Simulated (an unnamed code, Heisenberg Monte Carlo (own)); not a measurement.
# From J_ij to an ordering temperature, by hand: hypothetical CaCo2Bi2

Task: from a short table of exchange couplings for hypothetical CaCo2Bi2, derive the molecular field and what follows from it.

Main program and level: unnamed code; PBE; plane-wave spin-polarised DFT, collinear, default PAW files, exchange couplings from one run's states.

In doubt: couplings from runs with rigid moments are approximate, which bears on exchange couplings and what follows from them.

### Step 1. The starting structure

The structure is tetragonal, space group I4/mmm (No. 139). The conventional cell has a = 4.446 Å, b = 4.446 Å, c = 11.520 Å, α = 90.00°, β = 90.00°, γ = 90.00°. Nearest to Ca lie 8 Bi at 3.52 Å and 8 Co at 3.64 Å. Nearest to Co lie 4 Bi at 2.58 Å and 4 Co at 3.14 Å and 4 Ca at 3.64 Å. Nearest to Bi lie 4 Co at 2.58 Å and 1 Bi at 3.16 Å and 4 Ca at 3.52 Å. Relaxed from a cell built as: invented: CaCo2As2 (I4/mmm) with Bi for As. Farther neighbours are not listed.

### Step 2. What the run gave

File input.yaml:

```yaml
crystal:
  lattice:
    - [-2.22300924, 2.22300924, 5.75984479]
    - [2.22300924, -2.22300924, 5.75984479]
    - [2.22300924, 2.22300924, -5.75984479]
  atoms:
    - { symbol: Ca, position: [0.0, 0.0, 0.0] }
    - { symbol: Co, position: [0.75, 0.25, 0.5], spin: 0.8 }
    - { symbol: Co, position: [0.25, 0.75, 0.5], spin: 0.8 }
    - { symbol: Bi, position: [0.36301721, 0.36301721, 0.0] }
    - { symbol: Bi, position: [0.63698279, 0.63698279, 0.0] }
magnetization:
  spin_polarized: true
kpoints:
  mp_grid: { grid: [12, 12, 12] }
  band_path:
    path:
      - [0.0, 0.0, 0.0]
      - [0.0, 0.0, 0.5]
      - [0.25, 0.25, 0.25]
      - [0.0, 0.5, 0.0]
      - [0.0, 0.0, 0.0]
      - [0.5, 0.5, -0.5]
      - [0.2872392549, 0.7127607451, -0.2872392549]
    npoints: 11
hamiltonian:
  xc: pbe
scf:
  occupations: { method: fermi_dirac, width: 0.1 }
  lower_state_search: "off"
output:
  write_bands: true
  eigenstates:
    nscf_kmesh: { grid: [12, 12, 12] }
    top_band: c74
    exchange_couplings: { magnetic: [{ species: Co }] }
checkpoint:
  read: ground.run
```

Run with:

```console
dft run input.yaml --threads 2 --pin off --max-ram 5120MiB --backend cpu --events-out ev --progress --plain --runs-dir out
```

Numbers of over 12 decimals in the logs are rounded to 6 here.

The program printed:

```text
[...]
k-point 0 ↑: bands = [... 33 lower, 10.9546, 10.9684, 11.0824, 11.0824, 12.6587, 13.2287, 13.2287, 13.2480, ... 5 higher]
  k-point 1 ↑: bands = [... 33 lower, 10.8185, 10.9307, 11.0316, 11.2102, 12.2656, 12.5325, 13.7387, 13.9872, ... 5 higher]
  k-point 2 ↑: bands = [... 33 lower, 10.8021, 10.8366, 10.9119, 11.2861, 11.8272, 12.0920, 14.3131, 14.4550, ... 5 higher]
  k-point 162 ↓: bands = [... 33 lower, 11.6545, 11.6545, 12.3754, 12.4364, 12.4641, 13.2044, 13.5768, 14.3336, ... 5 higher]
[key lines of the parts left out:]
SCF converged after 3 iterations
Magnetization: 1.6413 μB (37.8206 up, 36.1794 down)
Free energy (F): -36862.211765 eV
Fermi energy:    11.993283 eV
```

It took 4.4 min on 2 threads of Arm Neoverse V2, shared host; peak memory 2.3 GiB.

No rotation is typed; constrained moments failed or did not fit here, and the run fell back to rigid ones.

This run about the ferromagnetic state, at rigid moments, gave the couplings below. The convention is E = −Σ J_ij e_i·e_j over ordered pairs of unit vectors, so every pair counts twice and J > 0 favours parallel moments. The Co atoms that carry the moments see the same couplings, so one of them stands for all; s is +1 for neighbours whose moment is parallel in this state and −1 for opposed ones.

| distance (Å) | neighbours z | s | J (meV) |
| --- | --- | --- | --- |
| 3.14 | 4 | +1 | 6.18 |
| 4.45 | 4 | +1 | -0.718 |
| 5.76 | 2 | +1 | 0.249 |
| 6.29 | 4 | +1 | 1.38 |
| 6.56 | 8 | +1 | 0.0791 |
| 7.03 | 8 | +1 | -0.159 |
| 7.28 | 4 | +1 | -0.073 |
| 7.28 | 4 | +1 | 0.271 |
| 8.53 | 8 | +1 | 0.115 |
| 8.89 | 4 | +1 | 0.0773 |
| 9.09 | 16 | +1 | 0.0115 |

Shells beyond 9.09 Å are left out: from this cut on the running sum stays, over the next shells, within 2.5 % of the sum out to 11.5 Å, so closeness to the program's value is partly built in; the exercise shows the formula.

### Step 3. Mean-field temperature

In mean field each spin sees h = 2 J₀ m along its own direction, with J₀ = Σ z s J (the 2 comes from counting each pair twice). For classical unit spins m = coth x − 1/x with x = h/k_BT, which is x/3 for small x, so order sets in at k_BT = 2 J₀/3.

| distance (Å) | z × s × J | term (meV) | running J₀ (meV) | 2 J₀/3k_B (K) |
| --- | --- | --- | --- | --- |
| 3.14 | 4 × (+1) × (6.18) | 24.7 | 24.7 | 191 |
| 4.45 | 4 × (+1) × (-0.718) | -2.87 | 21.8 | 169 |
| 5.76 | 2 × (+1) × (0.249) | 0.498 | 22.3 | 173 |
| 6.29 | 4 × (+1) × (1.38) | 5.52 | 27.9 | 216 |
| 6.56 | 8 × (+1) × (0.0791) | 0.633 | 28.5 | 220 |
| 7.03 | 8 × (+1) × (-0.159) | -1.27 | 27.2 | 211 |
| 7.28 | 4 × (+1) × (-0.073) | -0.292 | 26.9 | 208 |
| 7.28 | 4 × (+1) × (0.271) | 1.08 | 28.0 | 217 |
| 8.53 | 8 × (+1) × (0.115) | 0.92 | 28.9 | 224 |
| 8.89 | 4 × (+1) × (0.0773) | 0.309 | 29.2 | 226 |
| 9.09 | 16 × (+1) × (0.0115) | 0.184 | 29.4 | 228 |

With k_B = 0.08617 meV/K: T = 2 × 29.43 / (3 × 0.08617) = 228 K. The program, summing all shells, gives 230 K.

### Step 4. A check against total energies

The energy of a collinear order is −Σ z s J a spin, with the signs s of that order. Summed by program over every pair out to 11.5 Å, against the free energies of self-consistent runs at a smearing of 0.1 eV (meV a magnetic atom, above «ferro ++»; q in fractions of the reciprocal vectors of the smallest cell):

| typed order | from the couplings | self-consistent | largest moment (μB) |
| --- | --- | --- | --- |
| antiferro q=(0,0,1/2) +−+− | 20.8 | 23.7 | 0.83 |
| antiferro q=(0,0,1/2) +−−+ | 21.7 | 24.1 | 0.83 |

### Step 5. Summary of results

| Property | Result |
| --- | --- |
| J₀ from the table | 29.4 meV |
| mean-field temperature by hand | 228 K |
| mean-field temperature of the program | 230 K |

What this shows: The table gives J₀ = 29.4 meV and a mean-field temperature of 228 K, 0.80 % from the program's value. Summed by distance, the neighbours at 3.14 Å support the order most, with 24.7 meV. The negative terms, 3 of 11, work against the order and lower J₀ by 4.44 meV together. The couplings miss the energies of the other orders by up to 12 %; leaving out the last 1 Å of pairs moves the sums by up to 0.434 meV. Fluctuations lower the estimate: 151 K by Tyablikov, 152 K by Monte Carlo (own code), smoothed heat-capacity peak and 168 K by its susceptibility peak, against 230 K in mean field.

What this leaves open: Couplings at another state differ pair by pair by 28 % of their summed size (both at rigid moments), so a Heisenberg model is only rough here. This exercise is set only for crystals whose listed pairs give the program's mean-field value within 4 %, so that agreement is no test of the method. Temperatures are for classical spins of fixed length. Couplings at rigid moments can miss size and sign. The program's own search for lower states was off in the run that this rests on. The compound is invented; its stability against other structures was not tested.

[Logs and program files are shortened in this print: banners, set-up blocks, solver, clock and traceback lines can be left out without a mark of their own.]

[Logs are printed without paths, hosts, clocks, repeated set-up lines and the standing remarks that a program may print on its own settings, such as how far it seeks lower states.]

[Hosts, paths, dates, database ids (printed as entryN), source tags and the programs' standing remarks are cut or masked in the printed files.]

[Where a cell is said to come from a database of computed structures, the database is the Materials Project.]
